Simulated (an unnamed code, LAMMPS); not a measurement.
## Glassy 32SiO2-44B2O3-12CaO-12K2O (mol %) (128 atoms): a reference run and its variants

Density of this cell: 2.25 g/cm³. The cell holds 128 atoms: 11 Si, 30 B, 4 Ca, 8 K and 75 O. Its edges and angles: a = 11.937 Å, b = 11.937 Å, c = 11.937 Å, α = 90.0°, β = 90.0°, γ = 90.0°. 128 atoms (11 Si, 30 B, 4 Ca, 8 K, 75 O) placed at random at 2.23 g/cm³, melted at 3000 K for 20 ps at fixed volume with the Buckingham and Coulomb pair potential of Guillot and Sator (Geochim. Cosmochim. Acta 71, 1249 (2007)) with the boron terms of Wang et al. (J. Non-Cryst. Solids 498, 294 (2018)). Quenched from 3000 K to 300 K at 20 K/ps and fixed volume, held 10 ps at zero pressure.

Geometry: as built.

Reference run: Kohn-Sham DFT, PBE, PAW (set soft_2), plane waves (unnamed code), cutoff 420 eV, Γ point, fixed occupations.

```
r.m.s. force component                           : 1.141 eV/Å
pressure                                         : -3.067 GPa
gap (highest filled to lowest empty level) : 1.186 eV
SCF cycles                                       : 11
time                                             : 54 s on 4 threads of Arm Neoverse V1, shared host
```

**Question.** The same geometry is run again with each of these changes. How far do the results move, and how long does each run take?
- spin polarised
- support functions low
- own harder PAW set (930 eV)
- k-mesh 2×2×2
- r2SCAN+rVV10 (500 eV)
- support functions high
- functional PBEsol
- cutoff 350 eV
- crystal.symmetry.detect = false and hamiltonian.dispersion = "d3bjatm"

Differences are against the plane-wave reference (Kohn-Sham DFT, PBE, PAW (set soft_2), plane waves), whose r.m.s. force component is 1.14 eV/Å. Energies are set beside the reference only for runs with its functional, potentials and electron count. The program adds a Pulay correction for the finite basis to its stress, so pressure follows the cutoff otherwise than in a code without one. Times are for 4 threads of Arm Neoverse V1, shared host. The reference's time includes grids, which some other runs skip.

| run | Δ force, r.m.s. (meV/Å) | share of r.m.s. force (%) | Δ energy (meV/atom) | Δ pressure (GPa) | Δ gap (eV) | cycles | time | host memory (GiB) |
| --- | --- | --- | --- | --- | --- | --- | --- | --- |
| reference | - | - | - | - | - | 11 | 54 s | 2.4 |
| spin polarised § | 0.011 | 9.0e-4 | 0 | 0 | 0 | 13 | 62 s | 2.8 |
| support functions low | 1.33 | 0.117 | -5.02 | 0.0231 | -0.0019 | 13 | 3.8 min | 4.3 |
| own harder PAW set (930 eV) | 5.15 | 0.451 | - | -0.0054 | -1.0e-4 | 14 | 2.9 min | 7.6 |
| k-mesh 2×2×2 | 1.62 | 0.142 | -0.339 | 0.0042 | 0.0034 | 11 | 8.5 min | 9.9 |
| r2SCAN+rVV10 (500 eV) | 115 | 10.1 | - | -4.36 | 0.443 | 11 | 4.1 min | 6.2 |
| support functions high | 1.03 | 0.0903 | -5.14 | 0.0136 | 1.0e-4 | 21 | 22 min | 13 |
| functional PBEsol | 57.8 | 5.06 | - | -2.46 | 0.104 | 12 | 50 s | 2.4 |
| cutoff 350 eV | 10.1 | 0.885 | 50.7 | -0.0481 | -2.0e-4 | 11 | 39 s | 2.0 |
| crystal.symmetry.detect = false and hamiltonian.dispersion = "d3bjatm" | 11.4 | 1.00 | - | -1.29 | 0 | 11 | 48 s | 2.4 |

§ No starting moments were typed, so this run doesn't test for magnetism.

Among the changes of functional, dispersion, potentials or spin set against this reference that can be judged, r2SCAN+rVV10 (500 eV) moves the forces most, by 115 meV/Å r.m.s. (10 %). Left aside, for changing more than the model or being in doubt: spin polarised (0.011 meV/Å) and crystal.symmetry.detect = false and hamiltonian.dispersion = "d3bjatm" (11 meV/Å). Among numerical settings the force difference runs from 1.0 meV/Å (support functions high) to 10 meV/Å (cutoff 350 eV). At 128 atoms the fastest of the runs at a preset level, support functions low, takes roughly 4.2 times the time of plane waves (whose run also made extra analyses, so the like-for-like ratio is larger), in 13 SCF cycles against 11. Differences between support functions and plane waves include what basis error the plane-wave run still has. 

[Logs are printed without paths, hosts, clocks, repeated set-up lines and the standing remarks that a program may print on its own settings, such as how far it seeks lower states.]

[Hosts, paths, dates, database ids (printed as entryN), source tags and the programs' standing remarks are cut or masked in the printed files.]
